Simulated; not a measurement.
**Sharvin conductance of W (Im-3m)**

Aim: how many channels does W (Im-3m) offer at the Fermi level, and how does that depend on direction?

Method: plane-wave DFT, PBE, PAW files; ballistic transport by layer matching (Landauer), zero bias.

## 1. Starting point

The structure is cubic, space group Im-3m (No. 229). Conventional cell: a = 3.165 Å, b = 3.165 Å, c = 3.165 Å, α = 90.00°, β = 90.00°, γ = 90.00°. W has 8 W at 2.74 Å nearest.

## 2. Ground state

A single point of the primitive cell comes first: the pressure and the density of states show where the cell and the Fermi level stand, and the states by energy give velocity sums over the whole Fermi surface.

Input file input.yaml:

```yaml
crystal:
  lattice:
    - [-1.5824, 1.5824, 1.5824]
    - [1.5824, -1.5824, 1.5824]
    - [1.5824, 1.5824, -1.5824]
  atoms:
    - { symbol: W, position: [0.0, 0.0, 0.0] }
hamiltonian:
  xc: pbe
scf:
  occupations: { method: fermi_dirac, width: 0.1 }
kpoints:
  mp_grid: { grid: [18, 18, 18] }
output:
  states_by_energy: { minimum_broadening: 0.025 }
  dos: { projected: false, e_range: [-8, 6], de: 0.05 }
  forces: true
  stress: true
```

Started as:

```bash
$ dft run input.yaml --threads 8 --pin off --max-ram 14336MiB --backend cpu --events-out ev --progress --plain --runs-dir out
```

Numbers of over 12 decimals in the logs are rounded to 6 here.

Log:

```text
Engine: dft, aarch64-unknown-linux-gnu
Pseudopotentials: kind: paw
Pseudopotential: W, paw, valence charge 14, recommended cutoff 420 eV (normal), W.paw
Functional definition: PBE
  parameter kappa = 0.804
  parameter beta = 0.066725
  exchange = pbe_x(kappa = kappa, mu = beta*pi^2/3)
  correlation = pbe_c(beta = beta)
Crystal: 1 atoms, lattice volume = 15.849 Å³
Basis set: ecut = 420 eV, 321 PW (Γ), exchange–correlation on 40×40×40 points (8 copies of the dense FFT grid, shifted against one another)
Bands: 11, of which v1, the nominal top of the filled ones, is band 7 counted from 1 (6 counted from 0)
Symmetry: 48 space group operations
Space group: Im-3m (ITA 229), of the structure as read, at distance tolerance 2.5e-5 Å
k-points: 195 of 5832
Non-local potential: W, projectors of the file, l = 0: 3, l = 1: 2, l = 2: 2, l = 3: 1
PAW form: soft (Blöchl's): semilocal exchange-correlation on the pseudo side does not see the compensation charge
PAW one-centre angular grid: W, 590 points (default); XC on 64 Gauss nodes
Initial density: superposition of atomic densities (neutral atoms: chi_scale 0, normalization atom), corrected by the library's trained network
Initial wavefunctions: pseudopotential atomic-orbital guess
Functional: x = pbe(κ = 0.804, μ = 0.219515), c = pbe(β = 0.066725)
SCF iter   1: F=—  HF=-10384.823073 eV  |F-HF|=—  |Δ(HF+E_count)|=         —  Δρ=1.60e-3  dr2=1.47e-4  ethr=1.77e-3  ⟨swp⟩=5.0  Hψ=11285  notcnv=0
preconditioner: auto → none  [metal: Δε(μ)=0.019 eV  Ē_g=9.061 eV  σ=0.100 eV  W_gap=0.05  n_scr=0 (ndim 8)  ℏωp=22.8 eV  f_vac=0.000  D(μ)=0.55/eV (n_scr^D=0)]
SCF iter   2: F=—  HF=-10384.822821 eV  |F-HF|=—  |Δ(HF+E_count)|=   2.52e-4  Δρ=8.02e-4  dr2=2.99e-5  ethr=1.05e-6  ⟨swp⟩=2.5  Hψ=4955  notcnv=0
SCF iter   3: F=—  HF=-10384.822850 eV  |F-HF|=—  |Δ(HF+E_count)|=   2.88e-5  Δρ=1.42e-4  dr2=2.32e-6  ethr=2.14e-7  ⟨swp⟩=2.0  Hψ=3318  notcnv=0
SCF iter   4: F=—  HF=-10384.822850 eV  |F-HF|=—  |Δ(HF+E_count)|=   2.59e-8  Δρ=1.20e-4  dr2=1.78e-6  ethr=1.66e-8  ⟨swp⟩=2.0  Hψ=3529  notcnv=0
SCF iter   5: F=—  HF=-10384.822849 eV  |F-HF|=—  |Δ(HF+E_count)|=   6.44e-7  Δρ=5.70e-5  dr2=4.00e-7  ethr=1.27e-8  ⟨swp⟩=2.0  Hψ=3182  notcnv=0
SCF iter   6: F=-10384.822849 eV  HF=-10384.822849 eV  |F-HF|=1.88e-8  |Δ(HF+E_count)|=   1.76e-7  Δρ=1.35e-5  dr2=2.28e-8  ethr=7.14e-10  ⟨swp⟩=5.6  Hψ=10158  notcnv=0
SCF 1 converged in 6 iterations: F = -10384.822849 eV  dr2 = 2.28e-8
  greatest PAW one-centre occupation: 1.000 electrons in one spin orbital (limit 2), on the W atom at site 0 (counted from 0), in its partial waves of l = 0
NSCF: frozen V_eff on 8 k-points
SCF converged after 6 iterations
Free energy (F): -10384.822849 eV
Harris-Foulkes:  -10384.822849 eV  (|F-HF|=1.88e-8)
Internal energy: -10384.805211 eV  (E = F + TS)
E sigma→0 (E₀):  -10384.814030 eV
Entropy (-TS):   -0.017638 eV (-17.638 meV/atom)
Fermi energy:    22.624525 eV
--- Per-component energies (eV) ---
  E_band       = -81.280115
  E_kinetic    = 450.426786
  E_local      = -598.479951  (includes V_loc(G=0)·N_el)
  E_nonlocal   = 0.362860
  E_hartree    = 215.213883
  E_xc         = -267.145258
  E_vxc        = -239.061040  (∫ρ·V_xc dr)
  E_paw        = -8562.471199  (= ΣΔE_a)
  E_vpaw       = -124.952231  (= ΣTr[D̂ρ^β])
  E_aug_tail   = -0.000058  (compensation charges beyond the density's cutoff)
  E_ewald      = -1622.712274
  E_smearing   = -0.017638  (= −TS)
  E_closure    = 0.000000  (closes the sum)
  Σ components = -10384.822849   (vs F -10384.822849, Δ=0.00e0)
--- Forces (eV/Å), atoms counted from 1 ---
  atom   1  W     -0.00000000    -0.00000000    -0.00000000
  max |Σ_I F_I| component: 9.24e-33 eV/Å
--- Stress (GPa, compression-positive) ---
        5.680957      -0.000000      -0.000000
       -0.000000       5.680957      -0.000000
        0.000000      -0.000000       5.680957
  P = ⅓ Tr σ = 5.6810 GPa (56.810 kbar)
--- Band table (eV; the first three rows and the last of 195) ---
  k-point 0: bands = [... 3 lower, -15.0769, 12.9957, 21.3884, 21.3884, 21.3884, 24.8787, 24.8787, 37.1383]
  k-point 1: bands = [... 3 lower, -15.0771, 13.1458, 21.2971, 21.3688, 21.5335, 24.7307, 24.8800, 37.2663]
  k-point 2: bands = [... 3 lower, -15.0777, 13.5792, 21.0448, 21.2825, 21.9640, 24.4139, 24.8912, 37.5879]
  k-point 194: bands = [... 3 lower, -15.9818, 16.7867, 16.7867, 27.7884, 27.7884, 27.7884, 30.8738, 30.8738]
```

Wall time 34 s (8 threads of Arm Neoverse N1, shared host); peak memory 0.89 GiB; 4 min of CPU time.

The column dr2 measures how far the density is from self-consistency, as an energy; F and HF (Harris–Foulkes) agree once it is small.

Numbers from this step:

- free energy: -10384.8228 eV
- energy at zero smearing: -10384.8140 eV
- Fermi energy: 22.62 eV
- pressure: 5.681 GPa

The density of states has structure finer than the step of the table below, so its rows give means over 0.5 eV, whole bins alone (the curve runs from -8 to 3.1 eV). Peaks (eV: height): -4.80: 1.18, -3.25: 2.51, -2.00: 2.10.

Cut short of the highest computed levels, where the bands run out. The density of states by energy, zero at the Fermi level; means over each step:

```tsv
energy (eV)	density of states (states/eV a cell)
-7.5	0.115
-7.0	0.154
-6.5	0.238
-6.0	0.616
-5.5	0.761
-5.0	0.986
-4.5	0.963
-4.0	0.402
-3.5	1.21
-3.0	1.56
-2.5	1.05
-2.0	1.72
-1.5	1.02
-1.0	0.425
-0.5	0.360
0.0	0.409
0.5	0.687
1.0	0.788
1.5	1.03
2.0	1.10
2.5	1.11
```

The pressure of 5.7 GPa shows that this functional would expand the cell, by an amount that the stiffness sets; the lattice is kept as given.

## 3. Current along the normal of (100)

The cell is set up so that its first two vectors span the (100) plane. A perfect crystal passes every channel, so the count of right-moving states at the Fermi level is the result. The mesh across the current, 26×26, is finer than the density's, because channels open and close sharply across the zone. Energies from -0.27 to 0.27 eV in steps of 0.036 eV cover the slope of the Fermi function at 300 K, so the program can form a conductance.

System of this step: W. The structure is cubic, space group Im-3m (No. 229). The conventional cell has a = 3.165 Å, b = 3.165 Å, c = 3.165 Å, α = 90.00°, β = 90.00°, γ = 90.00°. Nearest to W lie 8 W at 2.74 Å. built on the (1 0 0) plane.

Input file input.yaml:

```yaml
crystal:
  lattice:
    - [3.1648, 0.0, 0.0]
    - [0.0, 3.1648, 0.0]
    - [0.0, 0.0, 3.1648]
  atoms:
    - { symbol: W, position: [0.0, 0.0, 0.0] }
    - { symbol: W, position: [0.5, 0.5, 0.5] }
hamiltonian:
  xc: pbe
scf:
  occupations: { method: fermi_dirac, width: 0.1 }
kpoints:
  mp_grid: { grid: [13, 13, 13] }
output:
  transmission:
    leads: [[0, 0]]
    kmesh: [26, 26]
    e_range: [-0.27, 0.27]
    de: 0.036
```

Log:

```text
[...]
Crystal: 2 atoms, lattice volume = 31.699 Å³
Basis set: ecut = 420 eV, 619 PW (Γ)
Bands: 18, of which v1, the nominal top of the filled ones, is band 14 counted from 1 (13 counted from 0)
Symmetry: 96 space group operations
[...]
k-points: 84 of 2197
[...]
SCF iter   1: F=—  HF=-20769.653537 eV  |F-HF|=—  |Δ(HF+E_count)|=         —  Δρ=1.61e-3  dr2=3.13e-4  ethr=1.77e-3  ⟨swp⟩=5.0  Hψ=6175  notcnv=0
[...]
SCF iter   6: F=-20769.654422 eV  HF=-20769.654422 eV  |F-HF|=7.28e-12  |Δ(HF+E_count)|=   3.07e-9  Δρ=3.23e-7  dr2=1.49e-11  ethr=3.36e-11  ⟨swp⟩=1.0  Hψ=4387  notcnv=0
SCF 1 converged in 6 iterations: F = -20769.654422 eV  dr2 = 1.49e-11
[...]
transmission: 66 of 630 steps passed
transmission: 126 of 630 steps passed
[...]
transmission: 630 of 630 steps passed
SCF converged after 6 iterations
Free energy (F): -20769.654422 eV
[...]
Internal energy: -20769.627487 eV  (E = F + TS)
E sigma→0 (E₀):  -20769.640955 eV
Entropy (-TS):   -0.026935 eV (-13.468 meV/atom)
Fermi energy:    22.623688 eV
[...]
--- Band table (eV; the first three rows and the last of 84) ---
  k-point 0: bands = [... 10 lower, 16.7866, 21.3881, 21.3881, 21.3881, 24.8784, 24.8784, 27.7879, 27.7879]
  k-point 1: bands = [... 10 lower, 16.9028, 21.3731, 21.3731, 21.4545, 24.6536, 24.9553, 27.1358, 27.1358]
  k-point 2: bands = [... 10 lower, 17.2244, 21.3427, 21.3427, 21.6523, 24.0431, 25.1746, 25.9773, 25.9773]
  k-point 83: bands = [... 10 lower, 19.4719, 19.8536, 19.8536, 19.9168, 25.8956, 25.8956, 25.8978, 25.8978]
--- Transmission ---
  basis      : 89 plane waves across, 6 finite elements along
  points     : 105, standing for a mesh of 26 x 26
  filling    : by the input's occupations and mesh, since the crystals that have channels conduct as metals do. If one of these is a semiconductor, that mesh has misplaced its level
  energies   : 16 from -0.270000 to 0.270000 eV about the Fermi level, 0.036000 eV apart; the leads are filled to 0.000000 eV, and channels, transmission and decay are at 0.018000 eV
  crystal 0  : W2, at the sites [0, 0], period 3.1648 Å: whole cells are its period
    offset         : up to 0.0000 Å between an atom of the period and one for which it stands
    filled         : 30.8 meV under the level at which it is neutral
    channels       : 1.239645e0 a spin
    conductance    : 9.5629e14 S/m² at 300 K; may be off by some 0.0 % by where its bands' edges are placed, 5.4 % from the k-mesh, 1.9 % from the distance to neutral
    slowest decay  : 0.0145 /Å at (0.2692, 0.2692)
```

Run time: 83 s. Hardware: 8 threads; peak memory 0.4 GiB; 4.5 min of CPU time.

This step gave:

```yaml
free_energy: -20769.6544 eV
energy_at_zero_smearing: -20769.6410 eV
cell_area: 10.02 Å²
ballistic_conductance_of_the_lead: 9.56e14 S/m²
estimated_errors_of_the_lead_s_conductance: 0, 5.4, 1.9 % (band edges, k-mesh, distance from neutral)
lead_conductance_per_cell: 1.236 G₀
```

Per spin. Table of open channels, zone mean, lead by energy, zero at the Fermi level:

```tsv
energy (eV)	open channels, zone mean, lead
-0.270	1.19
-0.234	1.14
-0.198	1.16
-0.162	1.16
-0.126	1.14
-0.090	1.18
-0.054	1.20
-0.018	1.24
0.018	1.24
0.054	1.28
0.090	1.33
0.126	1.37
0.162	1.39
0.198	1.45
0.234	1.46
0.270	1.62
```

Open channels over k1 and k2. At -0.0180 eV from the Fermi level (the log's summary may quote the solved energy on the other side of it).

Values, 12 rows by 16 columns, each cell a mean:
```
1.85 0.99 0.00 0.00 0.00 0.00 1.95 3.36 3.67 3.11 0.89 0.00 0.00 0.00 0.21 1.49
0.00 0.00 0.00 0.00 0.00 0.00 0.67 1.89 2.15 1.48 0.25 0.00 0.00 0.00 0.00 0.00
0.00 0.00 0.00 0.00 0.02 0.44 1.01 1.89 2.31 1.44 0.83 0.20 0.00 0.00 0.00 0.00
0.00 0.00 0.00 0.09 0.64 1.14 1.75 2.00 2.00 1.96 1.52 0.95 0.43 0.00 0.00 0.00
3.21 1.80 0.80 0.89 1.30 1.92 2.86 3.69 3.69 3.55 2.36 1.72 1.11 0.81 1.01 2.42
4.00 3.35 1.96 2.50 1.98 2.00 3.69 4.00 4.00 4.00 2.92 2.00 2.02 2.46 2.29 3.79
3.97 2.88 1.67 1.78 1.79 2.00 3.60 4.00 4.00 3.98 2.85 1.98 1.64 1.89 1.84 3.51
1.39 0.56 0.18 0.50 0.98 1.60 2.15 2.77 2.77 2.65 1.92 1.30 0.86 0.21 0.33 0.86
0.00 0.00 0.00 0.00 0.25 0.88 1.37 1.91 2.00 1.75 1.14 0.64 0.09 0.00 0.00 0.00
0.00 0.00 0.00 0.00 0.00 0.11 0.76 2.02 2.46 1.48 0.44 0.02 0.00 0.00 0.00 0.00
0.77 0.18 0.00 0.00 0.00 0.00 0.96 2.21 2.62 1.86 0.39 0.00 0.00 0.00 0.00 0.47
2.00 1.60 0.00 0.00 0.00 0.00 2.94 3.92 3.97 3.83 1.53 0.00 0.00 0.00 0.43 1.94
```
Columns: k1 (b1) from -0.5 to 0.462; rows upwards: k2 (b2) from -0.5 to 0.462.

K parallel (0, 0); listed up to 1.5 Å⁻¹. The Im kz of the slowest decaying states by energy, zero at the Fermi level:

```tsv
energy (eV)	decay 1 (Å⁻¹)	decay 2 (Å⁻¹)	decay 3 (Å⁻¹)
-0.270	0.398	0.646	0.790
-0.234	0.397	0.651	0.785
-0.198	0.397	0.656	0.779
-0.162	0.397	0.661	0.774
-0.126	0.397	0.666	0.769
-0.090	0.396	0.671	0.764
-0.054	0.396	0.675	0.759
-0.018	0.396	0.679	0.753
0.018	0.395	0.684	0.748
0.054	0.395	0.688	0.742
0.090	0.395	0.692	0.737
0.126	0.394	0.695	0.731
0.162	0.394	0.699	0.726
0.198	0.393	0.702	0.720
0.234	0.393	0.706	0.714
0.270	0.392	0.709	0.709
```

The program's largest error estimate for it is 5.4 %, from the k-mesh.

By hand: G/A = G0 N/A = 7.748×10⁻⁵ S × 1.236 / 10.02×10⁻²⁰ m² = 0.956×10¹⁵ S/m², with N the thermal mean of the channels per spin.

## 4. Current along the normal of (110)

The cell is set up so that its first two vectors span the (110) plane. A perfect crystal passes every channel, so the count of right-moving states at the Fermi level is the result.

This run holds the same structure in another cell (a 3.165 → 2.741 Å, b 3.165 → 2.741 Å, c 3.165 → 4.476 Å, γ 90.0 → 109.5°).

Input file input.yaml:

```yaml
crystal:
  lattice:
    - [2.7407971979, 0.0, 0.0]
    - [-0.913599066, 2.5840483793, 0.0]
    - [0.0, 0.0, 4.4757030822]
  atoms:
    - { symbol: W, position: [0.0, 0.0, 0.0] }
    - { symbol: W, position: [0.5, 0.5, 0.5] }
hamiltonian:
  xc: pbe
scf:
  occupations: { method: fermi_dirac, width: 0.1 }
kpoints:
  mp_grid: { grid: [15, 15, 9] }
output:
  transmission:
    leads: [[0, 0]]
    kmesh: [32, 32]
    e_range: [-0.27, 0.27]
    de: 0.036
```

Log:

```text
[...]
Crystal: 2 atoms, lattice volume = 31.699 Å³
Basis set: ecut = 420 eV, 633 PW (Γ)
Bands: 18, of which v1, the nominal top of the filled ones, is band 14 counted from 1 (13 counted from 0)
Symmetry: 16 space group operations
[...]
k-points: 320 of 2025
[...]
SCF iter   1: F=—  HF=-20769.648044 eV  |F-HF|=—  |Δ(HF+E_count)|=         —  Δρ=1.63e-3  dr2=2.93e-4  ethr=1.77e-3  ⟨swp⟩=5.0  Hψ=23731  notcnv=0
[...]
SCF iter   6: F=-20769.648858 eV  HF=-20769.648858 eV  |F-HF|=3.06e-10  |Δ(HF+E_count)|=  8.73e-10  Δρ=1.91e-6  dr2=4.34e-10  ethr=2.09e-11  ⟨swp⟩=1.0  Hψ=17861  notcnv=0
SCF 1 converged in 6 iterations: F = -20769.648858 eV  dr2 = 4.34e-10
[...]
transmission: 224 of 2184 steps passed
transmission: 440 of 2184 steps passed
[...]
transmission: 2184 of 2184 steps passed
SCF converged after 6 iterations
Free energy (F): -20769.648858 eV
[...]
Internal energy: -20769.618424 eV  (E = F + TS)
E sigma→0 (E₀):  -20769.633641 eV
Entropy (-TS):   -0.030434 eV (-15.217 meV/atom)
Fermi energy:    22.617432 eV
[...]
--- Band table (eV; the first three rows and the last of 320) ---
  k-point 0: bands = [... 10 lower, 19.0517, 21.3840, 21.3861, 21.3880, 23.3162, 24.7739, 24.8765, 24.8765]
  k-point 1: bands = [... 10 lower, 19.1080, 21.2967, 21.3664, 21.5291, 22.8590, 24.7287, 24.8511, 24.8778]
  k-point 2: bands = [... 10 lower, 19.2735, 21.0445, 21.2799, 21.9558, 21.9596, 24.4122, 24.8263, 24.8890]
  k-point 319: bands = [... 10 lower, 18.5016, 19.3818, 21.3677, 22.5773, 22.6691, 23.0735, 27.9927, 28.1711]
--- Transmission ---
  basis      : 63 plane waves across, 8 finite elements along
  points     : 273, standing for a mesh of 32 x 32
[...]
crystal 0  : W2, at the sites [0, 0], period 4.4757 Å: whole cells are its period
[...]
filled         : 43.5 meV under the level at which it is neutral
    channels       : 8.007812e-1 a spin
[...]
slowest decay  : 0.0073 /Å at (0.5000, 0.2188)
```

The job ended after 87 s (8 threads; peak memory 0.44 GiB; 6.6 min of CPU time).

Numbers from this step:

| Property | Result |
| --- | --- |
| free energy | -20769.6489 eV |
| energy at zero smearing | -20769.6336 eV |
| cell area | 7.082 Å² |
| ballistic conductance of the lead | 8.63e14 S/m² |
| estimated errors of the lead's conductance | 0, 6.5, 5.8 % (band edges, k-mesh, distance from neutral) |
| lead conductance per cell | 0.7892 G₀ |

Per spin. Open channels, zone mean, lead against energy, zero at the Fermi level:

```tsv
energy (eV)	open channels, zone mean, lead
-0.270	0.766
-0.234	0.754
-0.198	0.770
-0.162	0.760
-0.126	0.744
-0.090	0.754
-0.054	0.758
-0.018	0.752
0.018	0.801
0.054	0.855
0.090	0.895
0.126	0.906
0.162	0.951
0.198	0.979
0.234	1.01
0.270	1.04
```

Open channels over k1 and k2. At -0.0180 eV from the Fermi level (the log's summary may quote the solved energy on the other side of it).

Ten even steps from '0' (0.00) to '9' (3.00), each cell a mean:
```
66653336000000046660000003333366
66433336000000002660000003333344
33333335100000000000000003333333
33333377630000000000131113333333
44444399665500000000333333322222
00000366666630000000333333300000
00000016666770000000333333300000
00000003366993333333563333310000
00000000011443333333340000000000
62000000000333466663330000000666
66400000000333666663330000000266
66660000000333666653330000000004
22220000000333444433330000000000
00000033333643333333996611000000
00000133333441111111886666000000
00000033333330000000566666510000
31111133333330000000066668843333
33333333222320000000011569933333
33333333000100000000000034333333
53333333000000440000000006333335
66633333000000666200000006333466
66653335000000666640000006333666
```
Columns: k1 (b1) from -0.5 to 0.469; rows upwards: k2 (b2) from -0.5 to 0.469.

K parallel (0, 0); listed up to 1.5 Å⁻¹. The Im kz of the slowest decaying states by energy, zero at the Fermi level:

```tsv
energy (eV)	decay 1 (Å⁻¹)	decay 2 (Å⁻¹)	decay 3 (Å⁻¹)
-0.270	0.422	0.452	1.04
-0.234	0.422	0.459	1.04
-0.198	0.421	0.465	1.03
-0.162	0.420	0.472	1.03
-0.126	0.419	0.478	1.03
-0.090	0.418	0.484	1.02
-0.054	0.416	0.490	1.02
-0.018	0.414	0.496	1.01
0.018	0.413	0.501	1.01
0.054	0.411	0.507	1.00
0.090	0.409	0.512	0.996
0.126	0.407	0.517	0.991
0.162	0.404	0.522	0.985
0.198	0.402	0.527	0.980
0.234	0.399	0.532	0.975
0.270	0.396	0.537	0.970
```

The ballistic conductance of the lead is 8.6e14 S/m², 9.7 % under the 9.6e14 S/m² of the last finished run, no more than the error estimates, leads' steps apart, of 5.4 and 6.5 % together.

[end of part 1 of 3]

[Logs are printed without paths, hosts, clocks, repeated set-up lines and the standing remarks that a program may print on its own settings, such as how far it seeks lower states.]

[Hosts, paths, dates, database ids (printed as entryN), source tags and the programs' standing remarks are cut or masked in the printed files.]
